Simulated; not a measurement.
# AlN (F-43m): La_Al, q = 0, part 2 of 2

Wanted: the geometry of La_Al at charge 0 in AlN (F-43m), and the states that it brings. We take a cell of 54 host atoms with 1 Al taken out and 1 La put in.

Plane-wave PAW DFT, r2SCAN; relaxation and single points of a defect supercell.

So far: Starting point; Relaxing the atoms, r2SCAN.

**3. Single point on the relaxed structure**

Level of this step: plane-wave PAW DFT, r2SCAN; single point of a neutral defect supercell on the structure relaxed with r2SCAN; PAW set soft_1.

The relaxed structure is kept and the sampling changed to a 2×2×2 shifted mesh. This run also reports how far each state near the gap is spread.

The sampling is now a 2×2×2 shifted mesh.

q0.point/input.yaml

```yaml
crystal:
  checkpoint: "../q0.relax.run"
  host: checkpoint
basis:
  ecutwfc: 500
  xc_grid: 2
hamiltonian:
  xc: r2scan
  pseudopotentials: { kind: paw, paw: { folder: soft_1 } }
kpoints:
  mp_grid: { grid: [2, 2, 2], shift: [0.5, 0.5, 0.5] }
scf:
  occupations: { method: fermi_dirac, width: 0.01 }
  max_iter: 100
output:
  forces: true
  eigenvalues: true
  charged_corrections:
    epsilon: 4.64
    static_epsilon: 8.51
    defect_position: [0.333333, 0.666667, 0.666667]
  eigenstates: { localisation: true }
  populations: true
  band_densities: [{ bands: [v1, v1] }, { bands: [c1, c1] }]
  write_density: true
  write_potential: true
  volumetric_format: npy
  elf: true
checkpoint:
  read: "../q0.relax.run"
  write: "../q0.point.run"
  compress: false
  write_wavefunctions: false
  write_every: 100000
```

On the command line:

```
$ dft run input.yaml --threads 4 --pin off --max-ram 7536MiB --backend cpu --events-out ev --progress --plain --runs-dir out
```

Numbers of over 12 decimals in the logs are rounded to 6 here.

The log of the run:

```text
[...]
crystal.checkpoint: the structure is that of <dir>, a `relax` run, at its step 6: its result, under r2scan at a charge of 0 e; 54 atoms read, 0 with a starting moment; crystal.structure_sha256 for this input is
La: projections on atomic orbitals take those of the free atom [Kr 4d10] 4f0 5s2 5p6 5d1 6s2, of charge +0.00 (hamiltonian.pseudopotentials.projection_atoms); the dataset's partial waves leave at most 1.9e-5 of an orbital's norm unspanned inside its sphere
[...]
Crystal: 54 atoms, lattice volume = 563.102 Å³
Basis set: ecut = 500 eV, 14331 PW (Γ), exchange–correlation on 144×144×144 points (8 copies of the dense FFT grid, shifted against one another)
Bands: 166, of which v1, the nominal top of the filled ones, is band 112 counted from 1 (111 counted from 0)
Symmetry: 1 space group operations
[...]
k-points: 4 of 8 (time reversal used)
[...]
Stability of the state it starts from, as read at its close in the unpolarized treatment: not read negative (Ritz values of 1 − χ₀K, real part plus size of imaginary part, from 1.0 to 1.8, by its mixing steps under no symmetry)
[...]
SCF iter   7: F=-30787.941414 eV  HF=-30787.941414 eV  |F-HF|=8.88e-9  |Δ(HF+E_count)|=   1.33e-8  Δρ=2.11e-6  dr2=2.08e-8  dr2_τ=3.06e-9  ethr=4.46e-11  ⟨swp⟩=12.2  Hψ=4158  notcnv=0
SCF 1 converged in 7 iterations: F = -30787.941414 eV  dr2 = 2.08e-8
[...]
SCF converged after 7 iterations
Free energy (F): -30787.941414 eV
[...]
Internal energy: -30787.941414 eV  (E = F + TS)
E sigma→0 (E₀):  -30787.941414 eV
Fermi energy:    9.901012 eV
[...]
--- Forces (eV/Å), atoms counted from 1 ---
  atom   1  Al     0.03584181     0.05062954     0.04738216
  atom   2  N     -0.04285365    -0.04586169    -0.04513555
  [... 2 atoms left out ...]
  atom   5  Al     0.04846829     0.02040970    -0.02369930
  [... 7 atoms left out ...]
  atom  13  Al     0.04405542    -0.02373256     0.02018502
  [... 3 atoms left out ...]
  atom  17  Al     0.07460418     0.05045982     0.04691075
  atom  18  N     -0.11988283    -0.06966850    -0.06840288
  [... 4 atoms left out ...]
  atom  23  Al     0.05400680     0.01040173     0.05060789
  [... 6 atoms left out ...]
  atom  30  N     -0.06259135    -0.12407043    -0.05712494
  atom  31  Al     0.04988069     0.04411893     0.01162839
  [... 2 atoms left out ...]
  atom  34  N     -0.07026159    -0.06577410    -0.12043501
  atom  35  La     0.22427873     0.23048616     0.21462325
  atom  36  N     -0.10843143    -0.10232304    -0.10686212
  [... 18 atoms left out ...]
  max |Σ_I F_I| component: 5.18e-2 eV/Å
--- Band table (eV) ---
[...]
[... further k-points left out ...]
--- Löwdin populations: 54 sites ---
  site symbol       q [e]
     0     Al      1.8897
     1      N      6.0430
  [... 2 atoms left out ...]
     4     Al      1.8861
  [... 7 atoms left out ...]
    12     Al      1.8860
  [... 3 atoms left out ...]
    16     Al      1.8859
    17      N      5.9049
  [... 4 atoms left out ...]
    22     Al      1.8855
  [... 6 atoms left out ...]
    29      N      5.9059
    30     Al      1.8855
  [... 2 atoms left out ...]
    33      N      5.9055
    34     La     10.5601
    35      N      5.9188
  [... 18 atoms left out ...]
  spilling = 0.007690 (of n_electrons = 224.000000)
--- Band densities, each state counted as filled ---
  window                                       electrons  max residual (eV)  cut levels
  bands: [v1, v1]                               2.000000             1.5e-9           0
  bands: [c1, c1]                               2.000000             3.1e-4           0
```

Elapsed: 19 s, on 4 threads of Intel Xeon Platinum 8559C (Emerald Rapids), shared host; peak memory 2.8 GiB; 74 s of CPU time.

In the SCF lines HF is the Harris–Foulkes energy and dr2 the Hartree energy of the density residual, in eV; the loop may stop once dr2 is under the threshold and the program's other checks hold. Hψ counts applications of the Hamiltonian.

Under r2SCAN at a 2×2×2 shifted mesh the largest force component on this structure is 0.23 eV/Å, so it isn't at rest in these settings.

States next to the filling edge at the first k-point, on the run's own zero (eigenstates.tsv). The participation number counts the atoms that a state is spread over, of 54; bands count from 0.

```
spin  band  energy (eV)  occupation  participation  largest share on  share
both   106        6.925        2.00            7.6               N18   0.20
both   107        7.088        2.00           33.8               N38   0.05
both   108        7.088        2.00           33.8               N38   0.05
both   109        7.854        2.00            4.1               N36   0.47
both   110        7.974        2.00            5.9               N34   0.29
both   111        7.980        2.00            5.8               N18   0.36
both   112       11.966        0.00           18.8              La35   0.20
both   113       12.336        0.00           43.1              La35   0.07
both   114       12.337        0.00           43.2              La35   0.07
both   115       12.377        0.00           48.4              La35   0.05
both   116       12.873        0.00           13.6              La35   0.24
```

Under r2SCAN at the first k-point of a 2×2×2 shifted mesh, the highest filled state is spread over 6 of 54 atoms, and the lowest empty one, 3.99 eV above it, is spread over 19 of 54 atoms.

Valence electrons by atom (Löwdin), nearest atoms first, with the excess over far atoms of the same element, which can also hold differences between inequivalent host sites (the log counts sites from 0):

```
atom  distance from the centre (Å)  electrons  excess
La35                          0.04     10.560       -
 N36                          2.21      5.919  -0.135
 N18                          2.22      5.905  -0.149
 N34                          2.23      5.905  -0.148
 N30                          2.24      5.906  -0.148
Al23                          3.14      1.885   0.002
Al31                          3.14      1.885   0.002
Al17                          3.15      1.886   0.002
```

Smooth density of the highest filled band in the ac plane at fractional y = 0.667, through the centre, with atoms of Al and La within 0.45 Å of it.

Ten steps, logarithmic in the rise over the least value, from '0' (0.000 Å⁻³) to '9' (0.073 Å⁻³), each cell a mean:
```
11100000001222100001222111
43321110012221100001100245
65543232123432101111210356
76775455423454212331331357
66898678742455422443353246
54899779963245532344355325
22689758876433432234235422
01467634668863221012113320
00245434669985210000001220
00012212348986420000000000
00000002456776421000000000
00110013567764321000000000
00111002468986310001000000
00011001246887521001000000
00000000112566531000000000
00000000002456541000000000
00000000001456542110000000
00000000121234432233200000
00000000233211212455310000
00000000024431002466410000
00000000002332111355323210
00110000012322111222455420
00111000013442100001466530
00000000002343200001345420
```
Columns run along a (9.3 Å), rows up along c (9.3 Å). Atoms in or near the plane, at fractional coordinates: Al at (0.99, 0.01), Al at (0.00, 0.33), Al at (0.99, 0.67), Al at (0.34, 0.00), Al at (0.34, 0.32), La at (0.33, 0.66), Al at (0.67, 0.00), Al at (0.67, 0.33), Al at (0.67, 0.67).

Smooth density of the lowest empty band in the ac plane at fractional y = 0.667, through the centre, with atoms of Al and La within 0.45 Å of it.

Ten steps, logarithmic in the rise over the least value, from '_' (0.01 × 1e-2 Å⁻³) to '@' (9.94 × 1e-2 Å⁻³), each cell a mean:
```
__::==++++++++++--____::::------::____..::::::::::..
..--++++********++--..::----------::....--------::::
..::==++++******++==::..::--------::....::------::::
....::--==++++++====::....::------::::....::----::::
....::::::--==++==--::::....::::--::........::::::::
....::::..--==++++==--::::....::::::............::::
__::--::::==##%%%%%%**--::----::______..........____
__::====----**%%@@@@##==--======::____..::::::::..__
__::==++======**@@@@##++==++++++==::__..----------..
....==++++++++++**%%##++++++****++==....----======--
::..::==++++++====++**--==++****++==::..::--======--
::....::==++++++==----::::==++**++==::....::--------
::::....::==++++==--::..::--++++++==::..::::::------
::........::--====--::::::::==++++==::..::::..::::::
____..::......::--::::......::----::....::::........
____..::::::::..____..............____..::--::::..__
____::----------..____::::::::::..____..----------::
..__::----====--::..__::::----::::..__..----====----
::....::--======--::__..::------::::....::--======--
::::..::----====--::....::::----::::......::--====--
::::::::::::------::......::::----::........::------
::....::....::--::::........::::::::..........::::--
____............____..............____........______
__::----====--::______..::::::::______..::::::....__
```
Columns run along a (9.3 Å), rows up along c (9.3 Å). Atoms in or near the plane, at fractional coordinates: Al at (0.99, 0.01), Al at (0.00, 0.33), Al at (0.99, 0.67), Al at (0.34, 0.00), Al at (0.34, 0.32), La at (0.33, 0.66), Al at (0.67, 0.00), Al at (0.67, 0.33), Al at (0.67, 0.67).

Electrostatic potential energy in the ac plane at fractional y = 0.667, through the centre, with atoms of Al and La within 0.45 Å of it. With pseudopotentials it is smooth inside the atoms' cores, unlike the true potential.

Ten even steps from '_' (-16 eV) to '@' (17 eV), each cell a mean:
```
%%++--++####++--++%%++--**####==--%%%%--==####**--++
------++######++--------**####**==--------**####**==
++++++**########**++==++####%%####**====++####%%####
##**######******######**##############****##########
##****####++==--++**##**++####********==--**##******
==****##**--______::++******++------++++--==**==----
====**##**::________..++####++--++**====++****--==**
@@====**##==____--..__::**##**--**@@%%--++##**====@@
%%++--++##**::__....____==**##==--##%%==--**##**--++
------++####++::________--**##**==--------**####++--
++==++**######++--..__::==**######**++==++########**
##****##########****++++**############****##########
##**--==**##******##########******####==--**##**++**
==++==--++**==----++******##**----==++++--==**==----
++--++++****----++--==**++**++::==++--++++****==--**
@@++--**##**--++@@%%--++**##**--**@@##--++####==--%%
%%**--++####++--##@@++--**####====%%@@==--**##**--++
----::==######==--====--**######==--==----**####**--
++====**########++==--==**##%%####++====++**######**
##****##############****##############****##########
##**--==####**++**##++--++####****##**==--**##**++**
==++==::++**--::--==++----**++------++++--==**==::--
++--++******--==##==--++++**++--++++--++******--==##
@@++==**####==++@@@@====####**--##@@##--++####====@@
```
Columns run along a (9.3 Å; values clipped at the 3rd and 97th percentile), rows up along c (9.3 Å). Atoms in or near the plane, at fractional coordinates: Al at (0.99, 0.01), Al at (0.00, 0.33), Al at (0.99, 0.67), Al at (0.34, 0.00), Al at (0.34, 0.32), La at (0.33, 0.66), Al at (0.67, 0.00), Al at (0.67, 0.33), Al at (0.67, 0.67).

From the caveats of place-levels on the r2SCAN run of this state at a 2×2×2 shifted mesh, each cut to its opening words:

- charge 0: its alignment with the host at atomic sites is doubtful: the mean over the far sites moves by +0.3339 eV from their farther parts to their nearer, more than [...]

**4. What came out**

| Property | Result |
| --- | --- |
| charge | 0 |
| total moment | none, the run has no spin polarisation |
| energy gained in the first finished relaxation of this state as set up | 9.06 eV, from the randomly displaced start |
| largest displacement from the ideal sites | 0.34 Å |
| neighbours of La35 | N 2.22, N 2.22, N 2.22, N 2.25, Al 3.12, Al 3.12, Al 3.12, Al 3.15, Al 3.15, Al 3.15, Al 3.15, Al 3.15, Al 3.15, Al 3.18 Å |
| move of La35 off its site | 0.05 Å |
| highest filled state at the first k-point | spread over 6 of 54 atoms |
| lowest empty state at the first k-point | 3.99 eV above it, spread over 19 of 54 atoms |

**Reading.** At charge 0 the cell relaxes by 9.06 eV from its start (a figure that depends in part on that start) in its first finished relaxation; after the last one (r2SCAN) atoms stand up to 0.34 Å from the ideal sites; at the first k-point the highest filled state is spread over 6 of 54 atoms and the lowest empty one lies 3.99 eV above it. place-levels (r2SCAN) holds charge 0 at 0 μB, and puts (+1/0) at 0.69 eV and (0/−1) at 4.45 eV (with band filling) above the valence top, with a gap of 3.92 eV. The energy fell by 9.065 eV from the randomly displaced start; against the sites as typed, N18 ends farthest off, by 0.34 Å, once the mean shift is taken out. Keep in mind: r2SCAN makes the gap too small and tends to spread out bound carriers; spin–orbit coupling, which can matter with heavy atoms, is left out; force components of up to 0.23 eV/Å remain in a run at the final settings.

[Logs are printed without paths, hosts, clocks, repeated set-up lines and the standing remarks that a program may print on its own settings, such as how far it seeks lower states.]

[Hosts, paths, dates, database ids (printed as entryN), source tags and the programs' standing remarks are cut or masked in the printed files.]

[A defect's name tells the site on which it was built; relaxed atoms can leave that site.]

[For some hosts the program warned that the k-mesh of the response run may be too coarse for force constants and the static dielectric constant; such warnings are not shown here.]
